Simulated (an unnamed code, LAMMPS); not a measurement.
**Structural relaxation of Zn34Te25S9 with crystalline order left by the classical run (68 atoms)**

How does Zn34Te25S9 with crystalline order left by the classical run (68 atoms) relax, and what do bonds and levels look like afterwards?

Program: the unnamed code. Level of theory: Kohn-Sham DFT, RPBE, PAW (set soft_2), plane waves. Values are calculated unless marked as measured.

## Step 1: The starting structure

The cell holds 68 atoms: 34 Zn, 25 Te and 9 S. Cell: a = 12.398 Å, b = 12.398 Å, c = 12.398 Å, α = 90.0°, β = 90.0°, γ = 90.0°. 68 atoms (34 Zn, 25 Te, 9 S) placed at random at 4.97 g/cm³, melted at 2500 K for 10 ps at fixed volume with the Stillinger-Weber II-VI potential (Zhou et al., Phys. Rev. B 88, 085309 (2013)). Quenched from 2500 K to 100 K at 5 K/ps and fixed volume, held 5 ps.

Limits known from the start: The quench rate of 5 K/ps is many orders above laboratory rates, so the cell is likely richer in defects and strain than a real sample. The network of bonds at the start is that of the classical potential that made the cell. Sampling is at Γ alone, for a cell whose shortest periodic width is 12 Å. No spin–orbit coupling is included, so levels derived from the heavy atoms are approximate.

## Step 2: How the cell was made

A classical potential supplies the starting structure, since it reaches far longer times than DFT.

This step: classical MD, Stillinger-Weber II-VI potential (Zhou et al., Phys. Rev. B 88, 085309 (2013)) (LAMMPS 22 Jul 2025 - Update 4).

File in.lmp:

```
# melt-quench of Zn34Te25S9
units metal
atom_style atomic
boundary p p p
region box block 0 12.3980 0 12.3980 0 12.3980
create_box 3 box
mass 1 65.3800   # Zn
mass 2 127.6000   # Te
mass 3 32.0600   # S
create_atoms 1 random 34 378481 NULL overlap 2.19 maxtry 2000
create_atoms 2 random 25 378488 NULL overlap 2.19 maxtry 2000
create_atoms 3 random 9 378495 NULL overlap 2.19 maxtry 2000
pair_style sw
pair_coeff * * CdTeZnSeHgS0.sw Zn Te S
neigh_modify delay 0 every 1 check yes
thermo_style custom step time temp pe press density
thermo_modify norm yes
timestep 0.001
thermo 100
min_style cg
minimize 1e-4 1e-4 200 2000
reset_timestep 0
velocity all create 2500 378482 mom yes dist gaussian
fix lim all nve/limit 0.05
fix lan all langevin 2500 2500 0.1 378483 zero yes
thermo 500
run 1000 post no
unfix lim
unfix lan
thermo 1666
fix md all nvt temp 2500 2500 0.1
run 10000 post no
unfix md
thermo 48000
fix md all nvt temp 2500 100 0.1
run 480000 post no
unfix md
thermo 2500
fix md all nvt temp 100 100 0.1
run 5000 post no
unfix md
write_dump all custom glass.dump id type xs ys zs modify sort id
```

Started as:

```
lmp -in in.lmp -log none -nocite
```

The log of the run:

```text
LAMMPS (22 Jul 2025 - Update 4)
Created orthogonal box = (0 0 0) to (12.398 12.398 12.398)
Created 34 atoms
Created 25 atoms
Created 9 atoms
   Step          Time           Temp          PotEng         Press         Density
         0   0              0             -0.15800114     260064.73      4.9679846
       100   0.1            0             -1.9781427     -3165.2908      4.9679846
       147   0.147          0             -2.0248981     -1303.2084      4.9679846
Minimization stats:
  Stopping criterion = energy tolerance
  Energy initial, next-to-last, final =
    -0.158001135924751  -2.02469942496264  -2.02489811283804
  Force two-norm initial, final = 69.807801 0.5289017
  Iterations, force evaluations = 147 226
   Step          Time           Temp          PotEng         Press         Density
         0   0              2500          -2.0248981      10831.9        4.9679846
[... 5 lines left out ...]
      1666   1.666          2923.1626     -1.6694716      14311.043      4.9679846
      3332   3.332          2939.2068     -1.6860235      11666.047      4.9679846
      4998   4.998          2721.1001     -1.6384501      16273.562      4.9679846
      6664   6.664          2250.4486     -1.6967288      10367.823      4.9679846
      8330   8.33           2106.7226     -1.692232       15803.087      4.9679846
[... 2 lines left out ...]
   Step          Time           Temp          PotEng         Press         Density
[... 12 lines left out ...]
   Step          Time           Temp          PotEng         Press         Density
    491000   491            103.04676     -2.335156      -25028.837      4.9679846
    492500   492.5          90.567312     -2.3330676     -23135.455      4.9679846
    495000   495            126.34591     -2.3335718     -24289.636      4.9679846
    496000   496            106.92712     -2.334968      -24079.067      4.9679846
```

## Step 3: Single point at the start

The forces at the start show how far the geometry lies from a minimum of this functional.

File input.yaml:

```yaml
crystal:
  lattice:
    - [12.398, 0.0, 0.0]
    - [0.0, 12.398, 0.0]
    - [0.0, 0.0, 12.398]
  atoms:
    - { symbol: Zn, position: [0.65302, 0.33631, 0.20827] }
    - { symbol: Zn, position: [0.49225, 0.56044, 0.9852] }
    - { symbol: Zn, position: [0.01594, 0.3827, 0.74668] }
    - { symbol: Zn, position: [0.11564, 0.51647, 0.45806] }
    - { symbol: Zn, position: [0.64921, 0.9854, 0.73083] }
    - { symbol: Zn, position: [0.13484, 0.85258, 0.52663] }
    - { symbol: Zn, position: [0.94495, 0.06058, 0.65554] }
    - { symbol: Zn, position: [0.24442, 0.17467, 0.49495] }
    - { symbol: Zn, position: [0.35123, 0.85981, 0.97284] }
    - { symbol: Zn, position: [0.98472, 0.31931, 0.20371] }
    - { symbol: Zn, position: [0.78042, 0.53413, 0.45167] }
    - { symbol: Zn, position: [0.31273, 0.3312, 0.20012] }
    - { symbol: Zn, position: [0.43832, 0.89576, 0.48296] }
    - { symbol: Zn, position: [0.01449, 0.87011, 0.95856] }
    - { symbol: Zn, position: [0.96576, 0.69622, 0.2461] }
    - { symbol: Zn, position: [0.80754, 0.99371, 0.22435] }
    - { symbol: Zn, position: [0.81568, 0.88637, 0.41958] }
    - { symbol: Zn, position: [0.50376, 0.1549, 0.94415] }
    - { symbol: Zn, position: [0.19448, 0.9906, 0.24128] }
    - { symbol: Zn, position: [0.65992, 0.85151, 0.9673] }
    - { symbol: Zn, position: [0.16165, 0.55055, 0.99047] }
    - { symbol: Zn, position: [0.36464, 0.37913, 0.74836] }
    - { symbol: Zn, position: [0.88571, 0.73481, 0.68129] }
    - { symbol: Zn, position: [0.20152, 0.71211, 0.68404] }
    - { symbol: Zn, position: [0.65856, 0.70875, 0.2405] }
    - { symbol: Zn, position: [0.31535, 0.72355, 0.23565] }
    - { symbol: Zn, position: [0.82307, 0.54674, 0.97553] }
    - { symbol: Zn, position: [0.1796, 0.159, 0.93707] }
    - { symbol: Zn, position: [0.53086, 0.70372, 0.72654] }
    - { symbol: Zn, position: [0.34773, 0.00985, 0.72758] }
    - { symbol: Zn, position: [0.8077, 0.17258, 0.93388] }
    - { symbol: Zn, position: [0.44201, 0.51215, 0.45468] }
    - { symbol: Zn, position: [0.59391, 0.19556, 0.51294] }
    - { symbol: Zn, position: [0.50855, 0.99715, 0.21311] }
    - { symbol: Te, position: [0.80641, 0.37809, 0.82526] }
    - { symbol: Te, position: [0.0003, 0.90128, 0.16778] }
    - { symbol: Te, position: [0.84223, 0.75209, 0.89604] }
    - { symbol: Te, position: [0.47719, 0.70775, 0.36909] }
    - { symbol: Te, position: [0.28103, 0.37738, 0.40515] }
    - { symbol: Te, position: [0.66094, 0.53385, 0.11456] }
    - { symbol: Te, position: [0.6202, 0.39137, 0.4169] }
    - { symbol: Te, position: [0.14268, 0.70489, 0.36542] }
    - { symbol: Te, position: [0.98378, 0.52502, 0.11017] }
    - { symbol: Te, position: [0.53722, 0.36746, 0.87501] }
    - { symbol: Te, position: [0.15431, 0.19201, 0.1514] }
    - { symbol: Te, position: [0.37811, 0.5794, 0.6521] }
    - { symbol: Te, position: [0.32598, 0.53428, 0.11524] }
    - { symbol: Te, position: [0.05625, 0.23512, 0.5913] }
    - { symbol: Te, position: [0.60738, 0.00656, 0.40987] }
    - { symbol: Te, position: [0.81164, 0.19992, 0.14923] }
    - { symbol: Te, position: [0.99038, 0.06527, 0.87285] }
    - { symbol: Te, position: [0.48789, 0.20725, 0.15343] }
    - { symbol: Te, position: [0.74771, 0.16164, 0.65736] }
    - { symbol: Te, position: [0.18086, 0.74266, 0.89744] }
    - { symbol: Te, position: [0.18906, 0.36399, 0.87026] }
    - { symbol: Te, position: [0.94877, 0.39194, 0.40772] }
    - { symbol: Te, position: [0.03723, 0.58081, 0.65622] }
    - { symbol: Te, position: [0.71214, 0.58919, 0.66018] }
    - { symbol: Te, position: [0.40706, 0.19898, 0.62807] }
    - { symbol: S, position: [0.9448, 0.89008, 0.56739] }
    - { symbol: S, position: [0.50266, 0.7474, 0.91399] }
    - { symbol: S, position: [0.34474, 0.04721, 0.9148] }
    - { symbol: S, position: [0.80788, 0.70247, 0.35369] }
    - { symbol: S, position: [0.65703, 0.04154, 0.91197] }
    - { symbol: S, position: [0.66241, 0.88605, 0.15763] }
    - { symbol: S, position: [0.34371, 0.89631, 0.16403] }
    - { symbol: S, position: [0.48761, 0.88755, 0.6657] }
    - { symbol: S, position: [0.25556, 0.98254, 0.43501] }
kpoints:
  mp_grid: { grid: [1, 1, 1] }
hamiltonian:
  xc: rpbe
scf:
  occupations: { method: gaussian, width: 0.05 }
output:
  forces: true
  stress: true
  populations: true
  dos:
    method: { smearing: { sigma: 0.1 } }
    de: 0.1
    projected: { site_lists: { S: [S], Te: [Te], Zn: [Zn] } }
  eigenvalues: true
```

Started as:

```
dft run input.yaml --threads 4 --pin off --max-ram 8192MiB --backend cpu --events-out ev --progress --plain --runs-dir out
```

The log of the run:

```text
Engine: dft, aarch64-unknown-linux-gnu
Pseudopotentials: kind: paw
Pseudopotential: Zn, paw, valence charge 12, recommended cutoff 420 eV (normal), Zn.paw
Pseudopotential: Te, paw, valence charge 16, recommended cutoff 420 eV (normal), Te.paw
Pseudopotential: S, paw, valence charge 6, recommended cutoff 420 eV (normal), S.paw
[... 5 lines on functional and potentials left out ...]
Crystal: 68 atoms, lattice volume = 1905.702 Å³
Basis set: ecut = 420 eV, 37385 PW (Γ), exchange–correlation on 180×180×180 points (8 copies of the dense FFT grid, shifted against one another)
Bands: 518, of which v1, the nominal top of the filled ones, is band 431 counted from 1 (430 counted from 0)
Symmetry: 1 space group operations
Space group: P1 (ITA 1), of the structure as read, at distance tolerance 1.2e-4 Å
k-points: 1
[... 10 lines on functional and potentials left out ...]
Initial density: superposition of atomic densities (neutral atoms: chi_scale 0, normalization atom), corrected by the library's trained network
Initial wavefunctions: pseudopotential atomic-orbital guess
Functional: x = rpbe, c = pbe(β = 0.066725)
SCF iter   1: F=—  HF=-295926.089917 eV  |F-HF|=—  |Δ(HF+E_count)|=         —  Δρ=5.19e-3  dr2=2.17e0  ethr=1.77e-3  ⟨swp⟩=6.0  Hψ=2083  notcnv=0  defer=58
preconditioner: auto → Resta (q_TF=auto, 2.390 Å⁻¹)  ε∞=5.6  [insulator: Δε(μ)=0.200 eV  Ē_g=9.781 eV  σ=0.050 eV  W_gap=1.00  n_scr=460 (ndim 8)  ℏωp=21.0 eV  f_vac=0.094  D(μ)=0.83/eV (n_scr^D=0)  ε∞_Penn≈5.6]
SCF iter   2: F=—  HF=-295926.084670 eV  |F-HF|=—  |Δ(HF+E_count)|=   5.25e-3  Δρ=6.30e-3  dr2=4.77e0  ethr=2.52e-4  ⟨swp⟩=3.0  Hψ=604  notcnv=0  defer=81
preconditioner: auto → LDOS  [insulator: Δε(μ)=0.117 eV  Ē_g=9.737 eV  σ=0.050 eV  W_gap=0.90  n_scr=460 (ndim 8)  ℏωp=21.0 eV  f_vac=0.095  D(μ)=11.54/eV (n_scr^D=32)  ε∞_Penn≈5.7  β→1.0]
SCF iter   3: F=—  HF=-295925.860518 eV  |F-HF|=—  |Δ(HF+E_count)|=   2.24e-1  Δρ=1.32e-3  dr2=1.05e-1  ethr=2.52e-4  ⟨swp⟩=2.0  Hψ=456  notcnv=0  defer=81
SCF iter   4: F=—  HF=-295925.855512 eV  |F-HF|=—  |Δ(HF+E_count)|=   5.01e-3  Δρ=9.13e-4  dr2=2.01e-2  ethr=1.22e-5  ⟨swp⟩=2.0  Hψ=711  notcnv=0  defer=81
SCF iter   5: F=—  HF=-295925.855976 eV  |F-HF|=—  |Δ(HF+E_count)|=   4.64e-4  Δρ=5.29e-4  dr2=1.73e-2  ethr=2.34e-6  ⟨swp⟩=2.0  Hψ=714  notcnv=0  defer=81
SCF iter   6: F=—  HF=-295925.855401 eV  |F-HF|=—  |Δ(HF+E_count)|=   5.76e-4  Δρ=2.29e-4  dr2=4.30e-3  ethr=2.01e-6  ⟨swp⟩=2.0  Hψ=458  notcnv=0  defer=81
SCF iter   7: F=—  HF=-295925.855400 eV  |F-HF|=—  |Δ(HF+E_count)|=   1.19e-7  Δρ=1.44e-4  dr2=1.23e-3  ethr=4.99e-7  ⟨swp⟩=2.0  Hψ=602  notcnv=0  defer=81
SCF iter   8: F=—  HF=-295925.855363 eV  |F-HF|=—  |Δ(HF+E_count)|=   3.76e-5  Δρ=9.57e-5  dr2=5.75e-4  ethr=1.43e-7  ⟨swp⟩=2.0  Hψ=710  notcnv=0  defer=81
SCF iter   9: F=—  HF=-295925.855343 eV  |F-HF|=—  |Δ(HF+E_count)|=   1.97e-5  Δρ=6.92e-5  dr2=3.68e-4  ethr=6.68e-8  ⟨swp⟩=2.0  Hψ=710  notcnv=0  defer=81
SCF iter  10: F=—  HF=-295925.855301 eV  |F-HF|=—  |Δ(HF+E_count)|=   4.23e-5  Δρ=4.96e-5  dr2=1.70e-4  ethr=4.27e-8  ⟨swp⟩=2.0  Hψ=440  notcnv=0  defer=81
SCF iter  11: F=—  HF=-295925.855261 eV  |F-HF|=—  |Δ(HF+E_count)|=   3.94e-5  Δρ=3.64e-5  dr2=7.53e-5  ethr=1.97e-8  ⟨swp⟩=2.0  Hψ=498  notcnv=0  defer=81
SCF iter  12: F=—  HF=-295925.857404 eV  |F-HF|=—  |Δ(HF+E_count)|=   2.14e-3  Δρ=2.54e-5  dr2=3.53e-5  ethr=8.73e-9  ⟨swp⟩=2.0  Hψ=714  notcnv=0  defer=81
SCF iter  13: F=—  HF=-295925.857400 eV  |F-HF|=—  |Δ(HF+E_count)|=   3.31e-6  Δρ=1.54e-5  dr2=1.43e-5  ethr=4.10e-9  ⟨swp⟩=2.0  Hψ=714  notcnv=0  defer=81
SCF iter  14: F=—  HF=-295925.857399 eV  |F-HF|=—  |Δ(HF+E_count)|=   1.33e-6  Δρ=1.11e-5  dr2=5.83e-6  ethr=1.65e-9  ⟨swp⟩=2.0  Hψ=714  notcnv=0  defer=81
SCF iter  15: F=—  HF=-295925.857399 eV  |F-HF|=—  |Δ(HF+E_count)|=   5.89e-7  Δρ=7.36e-6  dr2=2.81e-6  ethr=6.76e-10  ⟨swp⟩=2.0  Hψ=714  notcnv=0  defer=81
SCF iter  16: F=—  HF=-295925.857398 eV  |F-HF|=—  |Δ(HF+E_count)|=   1.96e-7  Δρ=4.77e-6  dr2=1.15e-6  ethr=3.26e-10  ⟨swp⟩=2.0  Hψ=710  notcnv=0  defer=81
SCF iter  17: F=—  HF=-295925.857398 eV  |F-HF|=—  |Δ(HF+E_count)|=   7.44e-8  Δρ=3.00e-6  dr2=5.15e-7  ethr=1.34e-10  ⟨swp⟩=2.0  Hψ=714  notcnv=0  defer=81
SCF iter  18: F=—  HF=-295925.857398 eV  |F-HF|=—  |Δ(HF+E_count)|=   4.42e-9  Δρ=2.07e-6  dr2=1.94e-7  ethr=5.97e-11  ⟨swp⟩=2.0  Hψ=710  notcnv=0  defer=81
SCF iter  19: F=—  HF=-295925.857398 eV  |F-HF|=—  |Δ(HF+E_count)|=   4.77e-9  Δρ=1.43e-6  dr2=1.17e-7  ethr=1.16e-11  ⟨swp⟩=13.0  Hψ=2962  notcnv=0
SCF iter  20: F=-295925.857398 eV  HF=-295925.857398 eV  |F-HF|=4.00e-8  |Δ(HF+E_count)|=   8.21e-9  Δρ=9.19e-7  dr2=5.41e-8  ethr=1.16e-11  ⟨swp⟩=4.0  Hψ=1253  notcnv=0
SCF 1 converged in 20 iterations: F = -295925.857398 eV  dr2 = 5.41e-8
  greatest PAW one-centre occupation: 0.997 electrons in one spin orbital (limit 2), on the Te atom at site 55 (counted from 0), in its partial waves of l = 2
SCF converged after 20 iterations
Free energy (F): -295925.857398 eV
Harris-Foulkes:  -295925.857398 eV  (|F-HF|=4.00e-8)
Internal energy: -295925.807875 eV  (E = F + TS)
E sigma→0 (E₀):  -295925.832637 eV
Entropy (-TS):   -0.049523 eV (-0.728 meV/atom)
Fermi energy:    6.622974 eV
--- Per-component energies (eV) ---
  E_band       = -7194.460628
  E_kinetic    = 9879.270741
  E_local      = -105882.624630  (includes V_loc(G=0)·N_el)
  E_nonlocal   = 13367.740776
  E_hartree    = 51794.881286
  E_xc         = -8626.380811
  E_vxc        = -5082.201503  (∫ρ·V_xc dr)
  E_paw        = -184570.233914  (= ΣΔE_a)
  E_vpaw       = -23066.395744  (= ΣTr[D̂ρ^β])
  E_aug_tail   = -0.016899  (compensation charges beyond the density's cutoff)
  E_ewald      = -71884.624872
  E_core_change = -3.819552  (= ΣΔE_core)
  E_smearing   = -0.049523  (= −TS)
  E_closure    = 0.000000  (closes the sum)
  Σ components = -295925.857398   (vs F -295925.857398, Δ=0.00e0)
--- Forces (eV/Å), atoms counted from 1 ---
  atom   1  Zn    -0.18036693    -0.03525785     0.14193172
  atom   2  Zn     0.16179873    -0.12526734     0.00716181
  atom   3  Zn    -0.45600097     0.15356255     0.13443751
  atom   4  Zn    -0.10446675    -0.11885657    -0.09646320
  atom   5  Zn    -0.41997488     0.70989681    -0.35872979
  atom   6  Zn     0.21943762     0.00448478     0.16657133
  atom   7  Zn    -0.29298850     0.18120544    -0.00107003
  atom   8  Zn    -0.08148886    -0.08688316     0.00852061
  atom   9  Zn    -0.08248766    -0.11268384     0.08330285
  atom  10  Zn    -0.08810067     0.06668361     0.02432309
  atom  11  Zn    -0.15918022     0.13074091     0.47523981
  atom  12  Zn     0.00453585    -0.06973282    -0.09133162
  atom  13  Zn    -0.14470822    -0.17471946    -0.33492387
  atom  14  Zn    -0.22371394    -0.18793091    -0.29557268
[...]
atom  67  S      0.16973118     0.15597507     0.41842652
  atom  68  S     -0.14269254     0.43059810    -0.05794873
  max |Σ_I F_I| component: 1.79e-5 eV/Å
--- Stress (GPa, compression-positive) ---
        1.934396       0.577473       0.885443
        0.577473      -1.479929      -0.553832
        0.885443      -0.553832       2.016706
  P = ⅓ Tr σ = 0.8237 GPa (8.237 kbar)
--- Band table (eV) ---
  k-point 0: bands = ["-30.1531", "-30.1487", "-30.1454", "-30.1372", [... 502 levels ...], "11.8382", "11.8917", "11.8954", "11.9558", "12.0031", "12.0100", "12.0780", "12.1388", "12.1479", "12.2051", "12.2145", "12.2498"]
--- Löwdin populations: 68 sites ---
  site symbol       q [e]
     0     Zn     10.8696
     1     Zn     10.8406
     2     Zn     10.8916
[...]
67      S      7.0489
  spilling = 0.008611 (of n_electrons = 862.000000)
```

Run time: 68 s. Hardware: 4 threads of Arm Neoverse V1, shared host; peak memory 2.8 GiB; 4.4 min of CPU time.

Numbers from this run:

```yaml
free_energy: -295925.8574 eV
free_energy_per_atom: -4351.8508 eV/atom
scf_cycles: 20
pressure: 0.8237 GPa
r_m_s_force_component: 0.2696 eV/Å
longest_force: 1.232 eV/Å
fermi_energy: 6.623 eV
levels_partly_filled_by_over_2_per_cent: 3
spilling_of_the_projection: 0.008611
```

The r.m.s. force component of 0.27 eV/Å and the pressure of 0.82 GPa set the starting point.

Neighbours are counted within 3.18 Å (Zn-Te), 2.93 Å (Zn-S).

Length of the force by element and coordination:

| element | coordination | atoms | mean length of the force (eV/Å) | spread | least | most |
| --- | --- | --- | --- | --- | --- | --- |
| S | all | 9 | 0.448 | 0.181 | 0.164 | 0.871 |
| Te | all | 25 | 0.470 | 0.255 | 0.153 | 1.23 |
| Te | 3 | 6 | 0.733 | 0.318 | 0.278 | 1.23 |
| Te | 4 | 19 | 0.387 | 0.158 | 0.153 | 0.764 |
| Zn | all | 34 | 0.353 | 0.197 | 0.113 | 0.899 |
| Zn | 3 | 6 | 0.530 | 0.250 | 0.276 | 0.899 |
| Zn | 4 | 28 | 0.316 | 0.160 | 0.113 | 0.692 |

(Part 1 of 3 ends here.)

[Long decimals in the printed logs are rounded to 6 places.]

[Logs are printed without paths, hosts, clocks, repeated set-up lines and the standing remarks that a program may print on its own settings, such as how far it seeks lower states.]

[Hosts, paths, dates, database ids (printed as entryN), source tags and the programs' standing remarks are cut or masked in the printed files.]

[A walk said to have stopped at its limit may instead have ended on an SCF cycle that didn't converge.]
